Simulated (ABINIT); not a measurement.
PtSeS (P3m1), treated twice.

```cif
data_structure
_symmetry_space_group_name_H-M 'P 1'
_symmetry_Int_Tables_number 1
_cell_length_a 3.6825
_cell_length_b 3.6825
_cell_length_c 5.4264
_cell_angle_alpha 90.000
_cell_angle_beta 90.000
_cell_angle_gamma 120.000
_cell_volume 63.73
loop_
_atom_site_label
_atom_site_type_symbol
_atom_site_fract_x
_atom_site_fract_y
_atom_site_fract_z
_atom_site_occupancy
Pt1 Pt 0.33333 0.66667 0.00807 1
Se2 Se 0.00000 0.00000 0.76167 1
S3 S 0.66667 0.33333 0.23026 1
```

The cell and positions are those that the Materials Project relaxed with its own functionals (PBE, PBE+U or r2SCAN), kept fixed. Spin-orbit coupling is left out unless a run names it.

The first (ABINIT, G0W0 on LDA, norm-conserving files, 3×3×2 mesh, 66 bands, screening to 106.1 eV, Godby-Needs plasmon pole) moved the gap on the mesh from 0.39 eV to 1.16 eV.

Q: What gap does the second give (ABINIT, evGW0 on LDA, norm-conserving files, 3×3×2 mesh, 66 bands, screening to 106.1 eV, Godby-Needs plasmon pole, carried to self-consistency)?

1.24 eV, that is +0.07 eV from the first. Updating the levels in G widens the gap a little.

The 3×3×2 mesh is coarse for this cell, which bears on the long-range parts of exchange and screening.

The runs have no spin polarisation. For a closed low-spin shell that is the natural state; where a d or f shell is open it is a constraint, and the gap is then not the crystal's own.

Wall times in the study that this comes from, which may hold more runs than are used here (ABINIT, LDA, PtSeS, 3 atoms, cutoff 48 Ha), all on 4 MPI ranks of Intel Xeon Platinum 8259CL at 2.50GHz (Skylake/Cascade Lake), shared host:

| run | k-mesh | bands | screening cutoff | frequencies | runs | wall time |
| --- | --- | --- | --- | --- | --- | --- |
| SCF | 6×6×4 | – | – | – | 1 | 1.7 min |
| states at fixed density | 3×3×2 | 72 | – | – | 1 | 45 s |
| screening | 3×3×2 | 66 | 3.9 Ha | plasmon pole | 1 | 21 s |
| G0W0 self-energy | 3×3×2 | 66 | 3.9 Ha | plasmon pole | 1 | 7.7 s |
| evGW0 self-energy, one cycle | 3×3×2 | 66 | 3.9 Ha | plasmon pole | 4 | 37 to 38 s each |

Each time is that of one step. Some steps read the files of earlier runs, which need not all be listed here.

[Paths, hosts, dates, memory and timing lines, banners, echoed tables and standing remarks are left out of the program output.]

[Logs are printed without paths, hosts, clocks, repeated set-up lines and the standing remarks that a program may print on its own settings, such as how far it seeks lower states.]

[Runs of the session that timed out or met a known fault of the program may be left out.]

[Hosts, paths, dates, database ids (printed as entryN), source tags and the programs' standing remarks are cut or masked in the printed files.]

[G0W0 gaps are taken among the corrected bands and points alone; a level outside them can change the order at an edge.]

[Where the unnamed code stands beside ABINIT at settings called matched, ABINIT's density can come from a denser mesh and the files from another edition; pairs whose starting gaps differed by over 0.03 eV were left out, so agreement reads better than it is.]
